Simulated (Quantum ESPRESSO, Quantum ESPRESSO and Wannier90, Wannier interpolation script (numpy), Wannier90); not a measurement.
**Mo: cost and accuracy of the Hall conductivities**

Aim: repeat the whole chain for Mo with tighter settings, and see what each step buys.

Method: PBE, plane waves, spinors with spin–orbit coupling; Wannier interpolation, in Quantum ESPRESSO and Wannier90.

Most raw output is cut from this account.

### 1. The structure

It takes space group Im-3m (No. 229, cubic). The conventional cell has a = 3.147 Å, b = 3.147 Å, c = 3.147 Å, α = 90.00°, β = 90.00°, γ = 90.00°. Mo has 8 Mo at 2.73 Å nearest.

The cell is taken from the Crystallography Open Database. 

### 2. The state with spin–orbit coupling, Quantum ESPRESSO

A spin Hall current needs spin–orbit coupling here, so the states are spinors from the start. The run fixes the density and the energy scale for the windows of the Wannier step.

Contents of scf.in:

```
&control
  calculation = 'scf', prefix = 'w', outdir = './tmp', pseudo_dir = './pseudo'
/
&system
  ibrav = 0, nat = 1, ntyp = 1
  ecutwfc = 60
  occupations = 'smearing', smearing = 'fd', degauss = 0.003675
  nbnd = 29
  noncolin = .true., lspinorb = .true.
/
&electrons
  conv_thr = 1e-09, mixing_beta = 0.4, mixing_mode = 'plain', electron_maxstep = 100
/
CELL_PARAMETERS angstrom
 -1.57341500 1.57341500 1.57341500
 1.57341500 -1.57341500 1.57341500
 1.57341500 1.57341500 -1.57341500
ATOMIC_SPECIES
 Mo 1.0 Mo.upf
ATOMIC_POSITIONS crystal
 Mo 0.00000000 0.00000000 0.00000000
K_POINTS automatic
 8 8 8 0 0 0
```

Command:

```sh
$ OMP_NUM_THREADS=1 mpirun -n 4 pw.x -nk 4 -in scf.in > scf.out
```

It took 10 s on 4 MPI ranks of Intel Xeon at 2.50GHz (Skylake/Cascade Lake), shared host.

This step gave:

| Quantity | Value |
| --- | --- |
| Fermi energy | 21.35 eV |

The run, held to time reversal, converged; its Fermi energy lies at 21.35 eV on this program's zero.

### 3. Non-self-consistent run

This interface needs every point of a uniform mesh, without symmetry, and many empty states for the outer window.

Contents of nscf.in:

```
&control
  calculation = 'nscf', prefix = 'w', outdir = './tmp', pseudo_dir = './pseudo', verbosity = 'low'
/
&system
  ibrav = 0, nat = 1, ntyp = 1
  ecutwfc = 60
  occupations = 'smearing', smearing = 'fd', degauss = 0.003675
  nbnd = 46
  noncolin = .true., lspinorb = .true.
  nosym = .true., noinv = .true.
/
&electrons
  conv_thr = 1e-09, mixing_beta = 0.4, mixing_mode = 'plain', electron_maxstep = 100, diago_full_acc = .true.
/
CELL_PARAMETERS angstrom
 -1.57341500 1.57341500 1.57341500
 1.57341500 -1.57341500 1.57341500
 1.57341500 1.57341500 -1.57341500
ATOMIC_SPECIES
 Mo 1.0 Mo.upf
ATOMIC_POSITIONS crystal
 Mo 0.00000000 0.00000000 0.00000000
K_POINTS crystal
125
 0.0000000000 0.0000000000 0.0000000000 0.00800000
 0.0000000000 0.0000000000 0.2000000000 0.00800000
 0.0000000000 0.0000000000 0.4000000000 0.00800000
 ... (the rest of the uniform mesh)
```

Command:

```sh
$ OMP_NUM_THREADS=1 mpirun -n 4 pw.x -nk 4 -in nscf.in > nscf.out
```

Run time: 44 s. Hardware: 4 MPI ranks.

### 4. The interface to Wannier90

Overlaps between neighbouring points give spreads and the position operator; the spin matrices serve the spin current.

Contents of pw2wan.in:

```
&inputpp
  outdir = './tmp', prefix = 'w', seedname = 'w'
  write_mmn = .true., write_amn = .true., write_spn = .true., spn_formatted = .true.
/
```

Command:

```sh
$ OMP_NUM_THREADS=1 mpirun -n 4 pw2wannier90.x -in pw2wan.in > pw2wannier90.out
```

Elapsed: 24 s, on 4 MPI ranks.

### 5. Wannier90

The subspace is chosen for smoothness across the zone with the frozen states kept; with no localisation steps the functions are the projections of the trial orbitals on that subspace.

Contents of w.win:

```
num_wann = 18
num_bands = 38
exclude_bands = 1-8
dis_win_max = 63.37
dis_froz_max = 23.35
dis_num_iter = 100
dis_conv_tol = 1e-7
dis_mix_ratio = 0.8
num_iter = 0
conv_tol = 1e-6
conv_window = 4
num_print_cycles = 50
guiding_centres = true
spinors = true
spn_formatted = true
write_u_matrices = true
begin projections
f=0.000000,0.000000,0.000000:s;p;d
end projections
begin unit_cell_cart
ang
 -1.57341500 1.57341500 1.57341500
 1.57341500 -1.57341500 1.57341500
 1.57341500 1.57341500 -1.57341500
end unit_cell_cart
begin atoms_frac
Mo 0.00000000 0.00000000 0.00000000
end atoms_frac
mp_grid = 5 5 5
begin kpoints
 0.0000000000 0.0000000000 0.0000000000
 0.0000000000 0.0000000000 0.2000000000
 0.0000000000 0.0000000000 0.4000000000
 ... (the rest of the uniform mesh)
end kpoints
```

Command:

```sh
$ OMP_NUM_THREADS=1 mpirun -n 4 wannier90.x w > wannier90.out
```

This step gave:

* gauge-invariant spread: 15.62 Å²
* diagonal spread: 1.98e-4 Å²
* off-diagonal spread: 10.57 Å²
* total spread: 26.19 Å²

Interpolated by postw90 (geninterp) along a path through the zone, the model misses the run's bands near the Fermi energy by 49 meV r.m.s. (179 meV at most).

### 6. Interpolation on dense meshes

The spin Berry curvature peaks sharply where spin–orbit coupling splits states near the Fermi energy, so the sum is repeated on finer meshes, and a temperature smooths the occupation step.

A script takes Wannier90's subspace and gauge as they are, with no iterations of its own, and reads the exact spin matrices. Pairs of states closer than 0.02 eV are damped in the spin and orbital sums (the key broadening serves the optics alone). Meshes are rounded to multiples of the Wannier mesh, and the results are averaged over the point group, which imposes its zeros and equalities. The key l_leaves_out drops the listed p shells from the orbital operator. 

Contents of berry.in:

```
seed = w
model = wannier90
reduce_mesh = true
fermi_energy = 21.34637
temperature = 300
threads = 4
electrons = 6
meshes = 45 45 45  95 95 95  140 140 140
outer_window = 14.03 63.37
frozen_window = 14.03 23.35
l_leaves_out = 2  # p shells of the metals
broadening = 0.1
```

Command:

```sh
$ python berry.py berry.in
```

It took 97 s on 4 threads; peak memory 0.22 GiB; 5.6 min of CPU time.

Counting electrons on the dense mesh moves the Fermi energy by +173 meV from the typed one; the mesh and smearing of the self-consistent run and the miss of the model all enter. All sums of the script use the moved value.

The model follows the run's bands within 1.5 eV of the Fermi energy to 49 meV r.m.s. and 179 meV at worst, inside the 50 and 400 meV that were set as limits.

On the meshes from coarse to fine the spin Hall component z:xy at 300 K reads -252, -251 and -251 (hbar/e) S/cm. The last step changes it by under 1 %, so at the Fermi energy the sum has settled for this model.

T = 300 K, mesh [140, 140, 140]. The spin Hall conductivity, z:xy = x:yz = y:zx by shift of the Fermi energy, zero at the neutral filling:

| shift of the Fermi energy (eV) | spin Hall conductivity, z:xy = x:yz = y:zx ((hbar/e) S/cm) |
| --- | --- |
| -1.50 | -347 |
| -1.40 | -361 |
| -1.30 | -345 |
| -1.20 | -398 |
| -1.10 | -417 |
| -1.00 | -395 |
| -0.90 | -372 |
| -0.80 | -353 |
| -0.65 | -330 |
| -0.55 | -312 |
| -0.45 | -293 |
| -0.35 | -280 |
| -0.25 | -270 |
| -0.15 | -262 |
| -0.05 | -254 |
| 0.00 | -251 |
| 0.05 | -248 |
| 0.15 | -240 |
| 0.25 | -230 |
| 0.35 | -221 |
| 0.45 | -214 |
| 0.55 | -209 |
| 0.65 | -204 |
| 0.80 | -197 |
| 0.90 | -191 |
| 1.00 | -182 |
| 1.10 | -176 |
| 1.20 | -156 |
| 1.30 | -21.5 |
| 1.40 | 130 |
| 1.50 | 95.5 |

### 7. Self-consistent run, Quantum ESPRESSO

The chain is run anew with the cutoff, the self-consistent mesh, the Wannier mesh and the top of the frozen window raised together, so their effects aren't told apart.

Edit scf.in of step 2 so:

```diff
@@ -5,3 +5,3 @@
   ibrav = 0, nat = 1, ntyp = 1
-  ecutwfc = 60
+  ecutwfc = 68
   occupations = 'smearing', smearing = 'fd', degauss = 0.003675
@@ -22,2 +22,2 @@
 K_POINTS automatic
- 8 8 8 0 0 0
+ 9 9 9 0 0 0
```

Command:

```sh
$ OMP_NUM_THREADS=1 mpirun -n 4 pw.x -nk 4 -in scf.in > scf.out
```

The job ended after 18 s (4 MPI ranks).

This step gave:

```yaml
fermi_energy: 21.43 eV
```

The run, held to time reversal, converged; its Fermi energy lies at 21.43 eV on this program's zero.

Against the run before, the free energy moves by -101 meV an atom.

### 8. Wannier90

Wannier90 is run for this member, with no localisation steps.

Edit w.win of step 5 so:

```diff
@@ -3,4 +3,4 @@
 exclude_bands = 1-8
-dis_win_max = 63.37
-dis_froz_max = 23.35
+dis_win_max = 62.33
+dis_froz_max = 24.43
 dis_num_iter = 100
@@ -28,7 +28,7 @@
 end atoms_frac
-mp_grid = 5 5 5
+mp_grid = 6 6 6
 begin kpoints
  0.0000000000 0.0000000000 0.0000000000
- 0.0000000000 0.0000000000 0.2000000000
- 0.0000000000 0.0000000000 0.4000000000
+ 0.0000000000 0.0000000000 0.1666666667
+ 0.0000000000 0.0000000000 0.3333333333
  ... (the rest of the uniform mesh)
```

Command:

```sh
$ OMP_NUM_THREADS=1 mpirun -n 4 wannier90.x w > wannier90.out
```

Numbers from this step:

- gauge-invariant spread: 16.47 Å²
- diagonal spread: 2.89e-4 Å²
- off-diagonal spread: 11.32 Å²
- total spread: 27.79 Å²

Interpolated by postw90 (geninterp) along a path through the zone, the model misses the run's bands near the Fermi energy by 9.4 meV r.m.s. (43 meV at most).

### 9. Sums over the zone

The same sums are made on Wannier90's model.

Contents of berry.in:

```
seed = w
model = wannier90
reduce_mesh = true
fermi_energy = 21.43306
temperature = 300
threads = 4
electrons = 6
meshes = 42 42 42  96 96 96  144 144 144
outer_window = 14.02 62.33
frozen_window = 14.02 24.43
l_leaves_out = 2  # p shells of the metals
broadening = 0.1
```

Command:

```sh
$ python berry.py berry.in
```

The job ended after 1.8 min (4 threads; peak memory 0.33 GiB).

Counting electrons on the dense mesh moves the Fermi energy by +50 meV from the typed one; the mesh and smearing of the self-consistent run and the miss of the model all enter. All sums of the script use the moved value.

The model follows the run's bands within 1.5 eV of the Fermi energy to 9.4 meV r.m.s. and 43 meV at worst, inside the 50 and 400 meV that were set as limits.

On the meshes from coarse to fine the spin Hall component z:xy at 300 K reads -260, -262 and -263 (hbar/e) S/cm. The last step changes it by under 1 %, so at the Fermi energy the sum has settled for this model.

### 10. Self-consistent run, Quantum ESPRESSO

Edit scf.in of step 7 so:

```diff
@@ -5,3 +5,3 @@
   ibrav = 0, nat = 1, ntyp = 1
-  ecutwfc = 68
+  ecutwfc = 80
   occupations = 'smearing', smearing = 'fd', degauss = 0.003675
@@ -22,2 +22,2 @@
 K_POINTS automatic
- 9 9 9 0 0 0
+ 12 12 12 0 0 0
```

Command:

```sh
$ OMP_NUM_THREADS=1 mpirun -n 4 pw.x -nk 4 -in scf.in > scf.out
```

It took 41 s on 4 MPI ranks.

Read from the output:

- Fermi energy: 21.42 eV

The run, held to time reversal, converged; its Fermi energy lies at 21.42 eV on this program's zero.

Against the run before, the free energy moves by -10 meV an atom.

### 11. Wannier90

Edit w.win of step 8 so:

```diff
@@ -3,4 +3,4 @@
 exclude_bands = 1-8
-dis_win_max = 62.33
-dis_froz_max = 24.43
+dis_win_max = 62.16
+dis_froz_max = 25.42
 dis_num_iter = 100
@@ -28,7 +28,7 @@
 end atoms_frac
-mp_grid = 6 6 6
+mp_grid = 8 8 8
 begin kpoints
  0.0000000000 0.0000000000 0.0000000000
- 0.0000000000 0.0000000000 0.1666666667
- 0.0000000000 0.0000000000 0.3333333333
+ 0.0000000000 0.0000000000 0.1250000000
+ 0.0000000000 0.0000000000 0.2500000000
  ... (the rest of the uniform mesh)
```

Command:

```sh
$ OMP_NUM_THREADS=1 mpirun -n 4 wannier90.x w > wannier90.out
```

This step gave:

| Quantity | Value |
| --- | --- |
| gauge-invariant spread | 16.90 Å² |
| diagonal spread | 2.55e-4 Å² |
| off-diagonal spread | 11.82 Å² |
| total spread | 28.72 Å² |

Interpolated by postw90 (geninterp) along a path through the zone, the model misses the run's bands near the Fermi energy by 4.2 meV r.m.s. (17 meV at most).

### 12. Interpolation on dense meshes

Contents of berry.in:

```
seed = w
model = wannier90
reduce_mesh = true
fermi_energy = 21.41873
temperature = 300
threads = 4
electrons = 6
meshes = 48 48 48  96 96 96  144 144 144
outer_window = 14.02 62.16
frozen_window = 14.02 25.42
l_leaves_out = 2  # p shells of the metals
broadening = 0.1
```

Command:

```sh
$ python berry.py berry.in
```

Run time: 2.5 min. Hardware: 4 threads; peak memory 0.71 GiB.

Counting electrons on the dense mesh moves the Fermi energy by +68 meV from the typed one; the mesh and smearing of the self-consistent run and the miss of the model all enter. All sums of the script use the moved value.

The model follows the run's bands within 1.5 eV of the Fermi energy to 4.2 meV r.m.s. and 17 meV at worst, inside the 50 and 400 meV that were set as limits.

On the meshes from coarse to fine the spin Hall component z:xy at 300 K reads -267, -266 and -266 (hbar/e) S/cm. The last step changes it by under 1 %, so at the Fermi energy the sum has settled for this model.

### 13. Side by side

| run | spin Hall conductivity ((hbar/e) S/cm) | miss along the path near the Fermi energy, r.m.s. (eV) |
| --- | --- | --- |
| 816.3 eV, SCF 8×8×8, Wannier 5×5×5 | -251 | 0.0486 |
| 925.2 eV, SCF 9×9×9, Wannier 6×6×6 | -263 | 0.0094 |
| 1088.5 eV, SCF 12×12×12, Wannier 8×8×8 | -266 | 0.0042 |

The runs together, line z:xy. Spin Hall conductivity, z:xy against shift of the Fermi energy, zero at the neutral filling; values in (hbar/e) S/cm:

| shift of the Fermi energy (eV) | 816.3 eV, SCF 8×8×8, Wannier 5×5×5 | 925.2 eV, SCF 9×9×9, Wannier 6×6×6 | 1088.5 eV, SCF 12×12×12, Wannier 8×8×8 |
| --- | --- | --- | --- |
| -1.50 | -347 | -287 | -282 |
| -1.35 | -340 | -334 | -329 |
| -1.20 | -398 | -383 | -382 |
| -1.05 | -407 | -414 | -413 |
| -0.95 | -382 | -393 | -392 |
| -0.80 | -353 | -364 | -363 |
| -0.65 | -330 | -343 | -344 |
| -0.50 | -302 | -317 | -320 |
| -0.35 | -280 | -292 | -296 |
| -0.20 | -265 | -277 | -281 |
| -0.05 | -254 | -266 | -270 |
| 0.00 | -251 | -263 | -266 |
| 0.05 | -248 | -260 | -263 |
| 0.20 | -235 | -249 | -250 |
| 0.35 | -221 | -234 | -232 |
| 0.50 | -211 | -223 | -218 |
| 0.65 | -204 | -214 | -208 |
| 0.80 | -197 | -206 | -199 |
| 0.95 | -187 | -194 | -187 |
| 1.05 | -173 | -182 | -177 |
| 1.20 | -156 | -179 | -170 |
| 1.35 | 78.1 | -15.7 | -8.8 |
| 1.50 | 95.5 | 176 | 193 |

### 14. Summary of results

* spin Hall conductivity z:xy, 816.3 eV, SCF 8×8×8, Wannier 5×5×5: -251 (hbar/e) S/cm
* spin Hall conductivity z:xy, 925.2 eV, SCF 9×9×9, Wannier 6×6×6: -263 (hbar/e) S/cm
* spin Hall conductivity z:xy, 1088.5 eV, SCF 12×12×12, Wannier 8×8×8: -266 (hbar/e) S/cm

What this shows: From the first to the last of the runs compared the spin Hall conductivity goes from -251 to -266 (hbar/e) S/cm; the last two runs agree within 2 %. Only the intrinsic part is computed; wherever there are carriers, scattering adds side-jump and skew parts of either sign.

[Logs and program files are shortened in this print: banners, set-up blocks, solver, clock and traceback lines can be left out without a mark of their own.]

[Logs are printed without paths, hosts, clocks, repeated set-up lines and the standing remarks that a program may print on its own settings, such as how far it seeks lower states.]

[Hosts, paths, dates, database ids (printed as entryN), source tags and the programs' standing remarks are cut or masked in the printed files.]

[Where a cell is said to come from a database of computed structures, the database is the Materials Project.]

[Lattice constants of own cells that a recipe calls measured were typed without a cited source.]

[This study's Quantum ESPRESSO runs used version 7.5.]
